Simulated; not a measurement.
# Magnetic state of NaCrO2 from several starts

Does NaCrO2 prefer parallel or opposed moments?

Method: PBEsol with U = 3.5 eV on Cr d; plane-wave spin-polarised DFT, collinear, default PAW files, self-consistent single point.

## 1. Set-up

Symmetry: R-3m, No. 166, trigonal system. The conventional cell has a = 2.973 Å, b = 2.973 Å, c = 15.965 Å, α = 90.00°, β = 90.00°, γ = 120.00°. Nearest to Na lie 6 O at 2.35 Å. Nearest to Cr lie 6 O at 2.01 Å. Nearest to O lie 3 Cr at 2.01 Å and 3 Na at 2.35 Å. Farther neighbours and most contacts between anions are not listed.

Structure file:

```cif
data_structure
_symmetry_space_group_name_H-M 'P 1'
_symmetry_Int_Tables_number 1
_cell_length_a 5.5917
_cell_length_b 5.5917
_cell_length_c 5.5917
_cell_angle_alpha 30.829
_cell_angle_beta 30.829
_cell_angle_gamma 30.829
_cell_volume 40.72
loop_
_atom_site_label
_atom_site_type_symbol
_atom_site_fract_x
_atom_site_fract_y
_atom_site_fract_z
_atom_site_occupancy
Na1 Na 0.50000 0.50000 0.50000 1
Cr2 Cr 0.00000 0.00000 0.00000 1
O3 O 0.26720 0.26720 0.26720 1
O4 O 0.73280 0.73280 0.73280 1
```

## 2. Order 1, typed as ferro +

The first start has every moment pointing the same way.

input.yaml reads:

```yaml
crystal:
  lattice:
    - [1.48625, 0.858087, 5.3218]
    - [-1.48625, 0.858087, 5.3218]
    - [0.0, -1.716174, 5.3218]
  atoms:
    - { symbol: Na, position: [0.5, 0.5, 0.5] }
    - { symbol: Cr, position: [0.0, 0.0, 0.0], spin: 3.0 }
    - { symbol: O, position: [0.26719628, 0.26719628, 0.26719628] }
    - { symbol: O, position: [0.73280372, 0.73280372, 0.73280372] }
magnetization:
  spin_polarized: true
kpoints:
  mp_grid: { grid: [12, 12, 12] }
hamiltonian:
  xc: pbesol
  hubbard: { sites: [{ species: Cr, l: d, u_eff: 3.5 }] }
scf:
  occupations: { method: fermi_dirac, width: 0.05 }
checkpoint:
  write: ground.run
  compress: false
  write_wavefunctions: false
  write_every: 100000
```

On the command line:

```
$ dft run input.yaml --threads 4 --pin off --max-ram 8192MiB --backend cpu --events-out ev --progress --plain --runs-dir out
```

Numbers of over 12 decimals in the logs are rounded to 6 here.

Output:

```text
basis.fft_grid_basis auto: the FFT boxes are laid along the combinations [[1, 0, -1], [0, 1, -1], [0, 0, 1]] of the cell's own vectors, 2.973, 2.973 and 5.592 Å long. The dense box has 20×20×40 points. Along the cell's own vectors, as sized, it would have 40×40×40, 4.00 times as many. Of the 12 symmetry operations that the crystal satisfies within crystal.symmetry.tolerance (time reversal apart; of a slab, those that [...]
Na: projections on atomic orbitals take those of the free atom [He] 2s2 2p6 3s1, of charge +0.00 (hamiltonian.pseudopotentials.projection_atoms); the dataset's partial waves leave at most 1.8e-8 of an orbital's norm unspanned inside its sphere
Cr: projections on atomic orbitals take those of the free atom [Ne] 3s2 3p6 3d5 4s1, of charge +0.00 (hamiltonian.pseudopotentials.projection_atoms); the dataset's partial waves leave at most 7.0e-7 of an orbital's norm unspanned inside its sphere
O: projections on atomic orbitals take those of the free atom [He] 2s2 2p4, of charge +0.00 (hamiltonian.pseudopotentials.projection_atoms); the dataset's partial waves leave at most 1.9e-8 of an orbital's norm unspanned inside its sphere
Engine: dft, x86_64-unknown-linux-gnu
Pseudopotentials: kind: paw
Pseudopotential: Na, paw, valence charge 9, recommended cutoff 420 eV (normal), Na.paw
Pseudopotential: Cr, paw, valence charge 14, recommended cutoff 420 eV (normal), Cr.paw
Pseudopotential: O, paw, valence charge 6, recommended cutoff 420 eV (normal), O.paw
Functional definition: PBEsol
  exchange = pbesol_x
  correlation = pbesol_c
Crystal: 4 atoms, lattice volume = 40.722 Å³
Basis set: ecut = 420 eV, 785 PW (Γ), FFT grids on a1−a3, a2−a3, a3
Bands: 23, of which v1, the nominal top of the filled ones, is band 18 counted from 1 (17 counted from 0)
Symmetry: 12 space group operations
Space group: R-3m (ITA 166), of the structure as read, at distance tolerance 3.4e-5 Å
Magnetic group: BNS 166.97 (UNI 1327), of the structure as read, at distance tolerance 3.4e-5 Å
k-points: 189 of 1728
Non-local potential: Na, projectors of the file, l = 0: 3, l = 1: 2, l = 2: 1
Non-local potential: Cr, projectors of the file, l = 0: 3, l = 1: 2, l = 2: 3, l = 3: 1
Non-local potential: O, projectors of the file, l = 0: 2, l = 1: 2, l = 2: 1
PAW form: soft (Blöchl's): semilocal exchange-correlation on the pseudo side does not see the compensation charge
PAW frozen core: Na, regenerated for the run's functional, and the local potential with it (the file was generated under x = pbe(κ = 0.804, μ = 0.219515), c = pbe(β = 0.066725))
PAW frozen core: Cr, regenerated for the run's functional, and the local potential with it (the file was generated under x = pbe(κ = 0.804, μ = 0.219515), c = pbe(β = 0.066725))
PAW frozen core: O, regenerated for the run's functional, and the local potential with it (the file was generated under x = pbe(κ = 0.804, μ = 0.219515), c = pbe(β = 0.066725))
PAW one-centre angular grid: Na, 110 points (default); XC on 64 Gauss nodes
PAW one-centre angular grid: Cr, 590 points (default); XC on 64 Gauss nodes
PAW one-centre angular grid: O, 110 points (default); XC on 64 Gauss nodes
Initial density: superposition of atomic densities (chi_scale 0.1, normalization cell, long waves kept (reshape's long-wave potential 0.11 eV rms))
Starting moments: Σ|m| = 3 μB on 1 of 4 sites
Initial wavefunctions: pseudopotential atomic-orbital guess
Functional: x = pbesol(κ = 0.804, μ = 0.123457), c = pbesol(β = 0.046)
SCF iter   1: F=—  HF=-5946.565645 eV  |F-HF|=—  |Δ(HF+E_count)|=         —  Δρ=5.27e-2 (↑5.27e-2 ↓4.00e-2)  dr2=2.15e0  dr2_m=2.57e-1  M=3.000 μB ∫|m|=3.347 μB  β_m=1.00  ethr=3.10e-3  ⟨swp⟩=5.0  Hψ=32165  notcnv=0
preconditioner: auto → none  [insulator: Δε(μ)=0.805 eV  Ē_g=16.594 eV  σ=0.050 eV  W_gap=1.00  n_scr=16 (ndim 8)  ℏωp=29.1 eV  f_vac=0.000  D(μ)=0.00/eV (n_scr^D=0)  ε∞_Penn≈4.1]
SCF iter   2: F=—  HF=-5946.770151 eV  |F-HF|=—  |Δ(HF+E_count)|=   2.05e-1  Δρ=2.35e-2 (↑2.35e-2 ↓2.03e-2)  dr2=3.56e-1  dr2_m=8.32e-3  M=3.000 μB ∫|m|=3.442 μB  β_m=1.00  ethr=3.10e-3  ⟨swp⟩=2.6  Hψ=18968  notcnv=0  defer=240
SCF iter   3: F=—  HF=-5946.987269 eV  |F-HF|=—  |Δ(HF+E_count)|=   2.17e-1  Δρ=1.31e-2 (↑1.31e-2 ↓1.01e-2)  dr2=1.30e-1  dr2_m=2.89e-3  M=3.000 μB ∫|m|=3.387 μB  β_m=0.30  ethr=1.02e-3  ⟨swp⟩=2.0  Hψ=16478  notcnv=0  defer=240
SCF iter   4: F=—  HF=-5947.149254 eV  |F-HF|=—  |Δ(HF+E_count)|=   1.62e-1  Δρ=6.48e-3 (↑6.48e-3 ↓5.90e-3)  dr2=1.96e-2  dr2_m=1.59e-3  M=3.000 μB ∫|m|=3.368 μB  β_m=0.30  ethr=3.71e-4  ⟨swp⟩=2.9  Hψ=15058  notcnv=0  defer=240
SCF iter   5: F=—  HF=-5947.237615 eV  |F-HF|=—  |Δ(HF+E_count)|=   8.84e-2  Δρ=4.11e-3 (↑4.11e-3 ↓2.82e-3)  dr2=2.95e-3  dr2_m=2.77e-3  M=3.000 μB ∫|m|=3.335 μB  β_m=0.30  ethr=5.60e-5  ⟨swp⟩=3.0  Hψ=18253  notcnv=0  defer=240
SCF iter   6: F=—  HF=-5947.283061 eV  |F-HF|=—  |Δ(HF+E_count)|=   4.54e-2  Δρ=3.15e-3 (↑3.15e-3 ↓2.29e-3)  dr2=4.45e-4  dr2_m=2.73e-3  M=3.000 μB ∫|m|=3.310 μB  β_m=0.30  ethr=8.44e-6  ⟨swp⟩=2.0  Hψ=16419  notcnv=0  defer=240
SCF iter   7: F=—  HF=-5947.308245 eV  |F-HF|=—  |Δ(HF+E_count)|=   2.52e-2  Δρ=3.42e-3 (↑3.42e-3 ↓2.05e-3)  dr2=8.55e-4  dr2_m=2.78e-3  M=3.000 μB ∫|m|=3.288 μB  β_m=0.30  ethr=1.27e-6  ⟨swp⟩=2.1  Hψ=12719  notcnv=0  defer=240
SCF iter   8: F=—  HF=-5947.322322 eV  |F-HF|=—  |Δ(HF+E_count)|=   1.41e-2  Δρ=2.81e-3 (↑2.81e-3 ↓2.20e-3)  dr2=1.78e-4  dr2_m=2.34e-3  M=3.000 μB ∫|m|=3.271 μB  β_m=0.30  ethr=1.27e-6  ⟨swp⟩=2.0  Hψ=12855  notcnv=0  defer=240
SCF iter   9: F=—  HF=-5947.330299 eV  |F-HF|=—  |Δ(HF+E_count)|=   7.98e-3  Δρ=2.37e-3 (↑2.37e-3 ↓2.16e-3)  dr2=2.39e-5  dr2_m=1.91e-3  M=3.000 μB ∫|m|=3.256 μB  β_m=0.30  ethr=5.10e-7  ⟨swp⟩=2.0  Hψ=12941  notcnv=0  defer=240
SCF iter  10: F=—  HF=-5947.334940 eV  |F-HF|=—  |Δ(HF+E_count)|=   4.64e-3  Δρ=2.27e-3 (↑2.27e-3 ↓1.86e-3)  dr2=8.17e-5  dr2_m=1.59e-3  M=3.000 μB ∫|m|=3.244 μB  β_m=0.30  ethr=6.82e-8  ⟨swp⟩=2.0  Hψ=15135  notcnv=0  defer=240
[...]
Mixer restart at iter 15: flushing history
spin-set hold released at iteration 15 (site moments contracting): the magnetisation degrees of freedom join the quasi-Newton model from the next iteration; the mixer history was flushed
SCF iter  16: F=—  HF=-5947.341663 eV  |F-HF|=—  |Δ(HF+E_count)|=   1.20e-4  Δρ=1.06e-3 (↑5.35e-4 ↓1.06e-3)  dr2=1.35e-4  dr2_m=2.24e-4  M=3.000 μB ∫|m|=3.204 μB  β_m=0.33  ethr=6.82e-8  ⟨swp⟩=2.7  Hψ=15772  notcnv=0  defer=240
SCF iter  17: F=—  HF=-5947.341799 eV  |F-HF|=—  |Δ(HF+E_count)|=   1.35e-4  Δρ=9.35e-4 (↑9.35e-4 ↓5.30e-4)  dr2=7.94e-5  dr2_m=1.99e-4  M=3.000 μB ∫|m|=3.199 μB  β_m=0.16  ethr=6.82e-8  ⟨swp⟩=2.1  Hψ=15182  notcnv=0  defer=240
SCF iter  18: F=—  HF=-5947.341923 eV  |F-HF|=—  |Δ(HF+E_count)|=   1.25e-4  Δρ=5.58e-4 (↑4.93e-4 ↓5.58e-4)  dr2=3.39e-6  dr2_m=1.02e-4  M=3.000 μB ∫|m|=3.196 μB  β_m=0.44  ethr=6.82e-8  ⟨swp⟩=2.0  Hψ=14311  notcnv=0  defer=240
SCF iter  19: F=—  HF=-5947.342070 eV  |F-HF|=—  |Δ(HF+E_count)|=   1.46e-4  Δρ=6.26e-5 (↑5.33e-5 ↓6.26e-5)  dr2=5.37e-7  dr2_m=1.18e-6  M=3.000 μB ∫|m|=3.185 μB  β_m=0.53  ethr=9.69e-9  ⟨swp⟩=3.0  Hψ=16464  notcnv=0  defer=240
iter 20 did not close the SCF: its close was put off for a magnetic moment that had not settled (scf_convergence_deferred on its scf_iter line)
SCF iter  20: F=-5947.342071 eV  HF=-5947.342071 eV  |F-HF|=2.14e-8  |Δ(HF+E_count)|=   1.06e-6  Δρ=9.16e-6 (↑8.10e-6 ↓9.16e-6)  dr2=3.89e-9  dr2_m=2.58e-8  M=3.000 μB ∫|m|=3.184 μB  β_m=0.62  ethr=2.86e-10  ⟨swp⟩=1.0  Hψ=22345  notcnv=0
iter 21 met the thresholds in force, and the SCF goes on: an eigenvalue changes by 0.07 meV, over its tolerance of 0.06 meV (output.eigenvalues, Limitations)
SCF iter  21: F=-5947.342071 eV  HF=-5947.342071 eV  |F-HF|=3.09e-9  |Δ(HF+E_count)|=   2.49e-8  Δρ=4.48e-6 (↑4.48e-6 ↓3.84e-6)  dr2=1.03e-9  dr2_m=6.20e-9  M=3.000 μB ∫|m|=3.184 μB  β_m=0.81  ethr=1.11e-11  ⟨swp⟩=1.0  Hψ=24330  notcnv=0
SCF iter  22: F=-5947.342071 eV  HF=-5947.342071 eV  |F-HF|=1.63e-9  |Δ(HF+E_count)|=   5.43e-9  Δρ=1.42e-6 (↑6.51e-7 ↓1.42e-6)  dr2=1.91e-9  dr2_m=7.54e-11  M=3.000 μB ∫|m|=3.184 μB  ethr=2.95e-12  ⟨swp⟩=1.0  Hψ=25654  notcnv=0
SCF 1 converged in 22 iterations: F = -5947.342071 eV  dr2 = 1.91e-9
  greatest PAW one-centre occupation: 1.000 electrons in one spin orbital (limit 2), on the Cr atom at site 1 (counted from 0), in its partial waves of l = 0
SCF converged after 22 iterations
an eigenvalue changed by more than its tolerance at an iteration that met the thresholds in force, so the SCF went on 1 time: the last check found none over its tolerance
Magnetization: 3.0000 μB (19.0000 up, 16.0000 down)
Absolute magnetization: 3.1852 μB (∫|ρ↑−ρ↓|, with the PAW one-centre terms)
Spin contamination: 0.0344 ħ² per cell (⟨S²⟩ above its minimum at these occupations)
Per-site moments (μB) at R_I (Å): [(6.557633887386486e-6, 0.969266), (2.500348, 0.831184), (-0.028488, 0.831184), (-0.028488, 0.831184)]
Free energy (F): -5947.342071 eV
Harris-Foulkes:  -5947.342071 eV  (|F-HF|=1.63e-9)
Internal energy: -5947.342071 eV  (E = F + TS)
E sigma→0 (E₀):  -5947.342071 eV
Fermi energy:    10.858273 eV
--- Per-component energies (eV) ---
  E_band       = -406.530983
  E_kinetic    = 812.452068
  E_local      = -3320.424753  (includes V_loc(G=0)·N_el)
  E_nonlocal   = 294.817993
  E_hartree    = 1286.522390
  E_xc         = -322.994482
  E_vxc        = -414.618443  (∫ρ·V_xc dr)
  E_hubbard    = 1.856544  (on-site DFT+U / exact-exchange correction)
  E_vhub       = -3.944104  (the Hubbard potential's part of the band-sum identity)
  E_paw        = -1725.595388  (= ΣΔE_a)
  E_vpaw       = -347.865404  (= ΣTr[D̂ρ^β])
  E_aug_tail   = 0.005285  (compensation charges beyond the density's cutoff)
  E_ewald      = -2974.266996
  E_core_change = 0.285269  (= ΣΔE_core)
  E_smearing   = -0.000000  (= −TS)
  E_closure    = -0.000000  (closes the sum)
  Σ components = -5947.342071   (vs F -5947.342071, Δ=0.00e0)
Occupation matrices written to <dir>
```

The job ended after 15 s (4 threads of Intel Xeon Platinum 8259CL at 2.50GHz (Skylake/Cascade Lake), shared host; peak memory 0.66 GiB; 53 s of CPU time).

Site moment by atom:

```
atom  site moment (μB)
 Na1              0.00
 Cr2              2.50
  O3             -0.03
  O4             -0.03
```

The run ends ferromagnetic, with moments up to 2.50 μB.

## 3. Order 2, typed as antiferro q=(1/2,1/2,1/2) +−

Wavevectors q are in fractions of the reciprocal vectors of the first cell as typed.

Now an order with opposed moments, at the same cutoff and smearing.

The shells start from the occupation matrices of the lowest run so far, in the hope that the orders share one orbital state.

This order needs a doubled cell of 8 atoms.

input.yaml reads:

```yaml
crystal:
  lattice:
    - [2.9725, 1.716174, 10.6436]
    - [0.0, 1.716174, 10.6436]
    - [1.48625, -0.858087, 10.6436]
  atoms:
    - { symbol: Na, position: [0.75, 0.5, 0.5] }
    - { symbol: Na, position: [0.25, 0.5, 0.5] }
    - { symbol: Cr, position: [0.0, 0.0, 0.0], spin: 3.0 }
    - { symbol: Cr, position: [0.5, 0.0, 0.0], spin: -3.0 }
    - { symbol: O, position: [0.86640186, 0.26719628, 0.26719628] }
    - { symbol: O, position: [0.36640186, 0.26719628, 0.26719628] }
    - { symbol: O, position: [0.63359814, 0.73280372, 0.73280372] }
    - { symbol: O, position: [0.13359814, 0.73280372, 0.73280372] }
magnetization:
  spin_polarized: true
kpoints:
  mp_grid: { grid: [6, 12, 12] }
hamiltonian:
  xc: pbesol
  hubbard:
    occupation_matrices:
      a1_more:
        matrix:
          - [0.9921, 0.0, 0.0, 0.0, 0.0]
          - [0.0, 0.5839, 0.0, 0.0, 0.3117]
          - [0.0, 0.0, 0.5839, 0.3117, 0.0]
          - [0.0, 0.0, 0.3117, 0.7528, 0.0]
          - [0.0, 0.3117, 0.0, 0.0, 0.7528]
      a1_less:
        matrix:
          - [0.0806, 0.0, 0.0, 0.0, 0.0]
          - [0.0, 0.1716, 0.0, 0.0, -0.0706]
          - [0.0, 0.0, 0.1716, -0.0706, 0.0]
          - [0.0, 0.0, -0.0706, 0.143, 0.0]
          - [0.0, -0.0706, 0.0, 0.0, 0.143]
    sites:
      - { site: 2, l: d, u_eff: 3.5, starting_ns: [{ spin: up, occupation_matrix: a1_more }, { spin: down, occupation_matrix: a1_less }] }
      - { site: 3, l: d, u_eff: 3.5, starting_ns: [{ spin: up, occupation_matrix: a1_less }, { spin: down, occupation_matrix: a1_more }] }
scf:
  occupations: { method: fermi_dirac, width: 0.05 }
  lower_state_search: "off"
checkpoint:
  write: ground.run
  compress: false
  write_wavefunctions: false
  write_every: 100000
```

Output:

```text
[...]
Crystal: 8 atoms, lattice volume = 81.445 Å³
Basis set: ecut = 420 eV, 1559 PW (Γ), FFT grids on a1−a3, a2−a3, a3
Bands: 46, of which v1, the nominal top of the filled ones, is band 35 counted from 1 (34 counted from 0)
Symmetry: 12 space group operations
[...]
k-points: 98 of 864
[...]
Starting moments: Σ|m| = 6 μB on 2 of 8 sites
Starting magnetic order: antiferromagnet; a translation exchanges its spin sublattices: spin-degenerate at every k-point
[...]
the translation (0.5, 0, 0) carries every atom to within crystal.symmetry.tolerance of an atom of its element with the starting moment reversed, but both spin channels are solved: the dense FFT box has an odd point count along it
SCF iter   1: F=—  HF=-11895.128798 eV  |F-HF|=—  |Δ(HF+E_count)|=         —  Δρ=5.11e-2 (↑5.11e-2 ↓5.11e-2)  dr2=5.97e0  dr2_m=6.35e-1  M=0.000 μB ∫|m|=6.197 μB  β_m=1.00  ethr=3.10e-3  ⟨swp⟩=5.4  Hψ=29098  notcnv=0  defer=24
[...]
spin=Collinear: Resta preconditioning applied to the charge; magnetization (m = ρ↑ − ρ↓) channel mixes plain (no charge-response kernel on spin).
SCF iter   2: F=—  HF=-11895.000746 eV  |F-HF|=—  |Δ(HF+E_count)|=   1.28e-1  Δρ=2.66e-2 (↑2.66e-2 ↓2.66e-2)  dr2=2.14e0  dr2_m=9.60e-3  M=0.000 μB ∫|m|=6.331 μB  β_m=1.00  ethr=3.10e-3  ⟨swp⟩=2.0  Hψ=17576  notcnv=0  defer=480
[...]
SCF iter  17: F=-11894.683863 eV  HF=-11894.683863 eV  |F-HF|=1.94e-9  |Δ(HF+E_count)|=   1.51e-6  Δρ=5.92e-6 (↑5.92e-6 ↓5.90e-6)  dr2=9.74e-9  dr2_m=2.21e-8  M=0.000 μB ∫|m|=6.357 μB  ethr=8.04e-11  ⟨swp⟩=3.0  Hψ=20285  notcnv=0
SCF 1 converged in 17 iterations: F = -11894.683863 eV  dr2 = 9.74e-9
[...]
SCF converged after 17 iterations
Magnetization: 0.0000 μB (35.0000 up, 35.0000 down)
Absolute magnetization: 6.3597 μB (∫|ρ↑−ρ↓|, with the PAW one-centre terms)
[...]
Per-site moments (μB) at R_I (Å): [(-4.0316442628171066e-8, 0.969266), (-4.0316442810759883e-8, 0.969266), (2.499891, 0.831184), (-2.499892, 0.831184), (0.028384, 0.831184), (-0.028383, 0.831184), (-0.028383, 0.831184), (0.028384, 0.831184)]
Free energy (F): -11894.683863 eV
[...]
Internal energy: -11894.683863 eV  (E = F + TS)
E sigma→0 (E₀):  -11894.683863 eV
Fermi energy:    10.879969 eV
[...]
--- Specified on-site occupations, and those of the state reported ---
  electrons in the specified blocks: 8.7506 specified, 8.7511 found
  site 2 (l=d) ↓: largest change of an orbital's occupation 0.0002; electrons 0.7098 specified, 0.7102 found; spectral distance 0.0002
  site 3 (l=d) ↑: largest change of an orbital's occupation 0.0002; electrons 0.7098 specified, 0.7102 found; spectral distance 0.0002
[...]
Occupation matrices written to <dir>
```

It took 21 s on 4 threads; peak memory 0.94 GiB; 75 s of CPU time.

Site moment by atom:

```
atom  site moment (μB)
 Na1              0.00
 Na2              0.00
 Cr3              2.50
 Cr4             -2.50
  O5              0.03
  O6             -0.03
  O7             -0.03
  O8              0.03
```

The run ends antiferromagnetic, with moments up to 2.50 μB.

## 4. Run 3 (antiferro q=(0,1/2,1/2) +−)

The density is converged from the given moments; the state reached depends on that start.

To compare like with like, the orbital state of the lowest run so far is carried over.

This order needs a doubled cell of 8 atoms.

This run holds the same structure in another cell (a 11.183 → 5.592 Å, b 10.781 → 11.183 Å, α 15.8 → 15.4°, β 15.4 → 27.0°, γ 15.4 → 30.8°).

input.yaml, the sections that differ from step 3:

```yaml
crystal:
  lattice:
    - [1.48625, 0.858087, 5.3218]
    - [-2.9725, 1.716174, 10.6436]
    - [-1.48625, -0.858087, 10.6436]
  atoms:
    - { symbol: Na, position: [0.5, 0.0, 0.5] }
    - { symbol: Na, position: [0.5, 0.5, 0.5] }
    - { symbol: Cr, position: [0.0, 0.0, 0.0], spin: 3.0 }
    - { symbol: Cr, position: [0.0, 0.5, 0.0], spin: -3.0 }
    - { symbol: O, position: [0.26719628, 0.0, 0.26719628] }
    - { symbol: O, position: [0.26719628, 0.5, 0.26719628] }
    - { symbol: O, position: [0.73280372, 0.0, 0.73280372] }
    - { symbol: O, position: [0.73280372, 0.5, 0.73280372] }
kpoints:
  mp_grid: { grid: [12, 6, 12] }
# magnetization, hamiltonian, scf, checkpoint: as in step 3
```

Output:

```text
[...]
Crystal: 8 atoms, lattice volume = 81.445 Å³
Basis set: ecut = 420 eV, 1595 PW (Γ), FFT grids on a1, a2−a3, −2a1+a3
Bands: 46, of which v1, the nominal top of the filled ones, is band 35 counted from 1 (34 counted from 0)
Symmetry: 4 space group operations
[...]
k-points: 260 of 864
[...]
Starting moments: Σ|m| = 6 μB on 2 of 8 sites
[...]
Free energy (F): -11894.702724 eV
[...]
Internal energy: -11894.702724 eV  (E = F + TS)
E sigma→0 (E₀):  -11894.702724 eV
Fermi energy:    10.797052 eV
[...]
--- Specified on-site occupations, and those of the state reported ---
  electrons in the specified blocks: 8.7506 specified, 8.7551 found
[...]
Occupation matrices written to <dir>
[key lines of the parts left out:]
SCF converged after 14 iterations
Magnetization: 0.0000 μB (35.0000 up, 35.0000 down)
```

Run time: 28 s. Hardware: 4 threads; peak memory 1.6 GiB; 1.8 min of CPU time.

Site moment by atom:

```
atom  site moment (μB)
 Na1              0.00
 Na2              0.00
 Cr3              2.46
 Cr4             -2.46
  O5              0.01
  O6             -0.01
  O7              0.01
  O8             -0.01
```

The run ends antiferromagnetic, with moments up to 2.46 μB, 2.32 meV an atom below the first run in free energy.

(Part 1 of 2 ends here.)

[Logs and program files are shortened in this print: banners, set-up blocks, solver, clock and traceback lines can be left out without a mark of their own.]

[Logs are printed without paths, hosts, clocks, repeated set-up lines and the standing remarks that a program may print on its own settings, such as how far it seeks lower states.]

[Hosts, paths, dates, database ids (printed as entryN), source tags and the programs' standing remarks are cut or masked in the printed files.]

[Where a cell is said to come from a database of computed structures, the database is the Materials Project.]
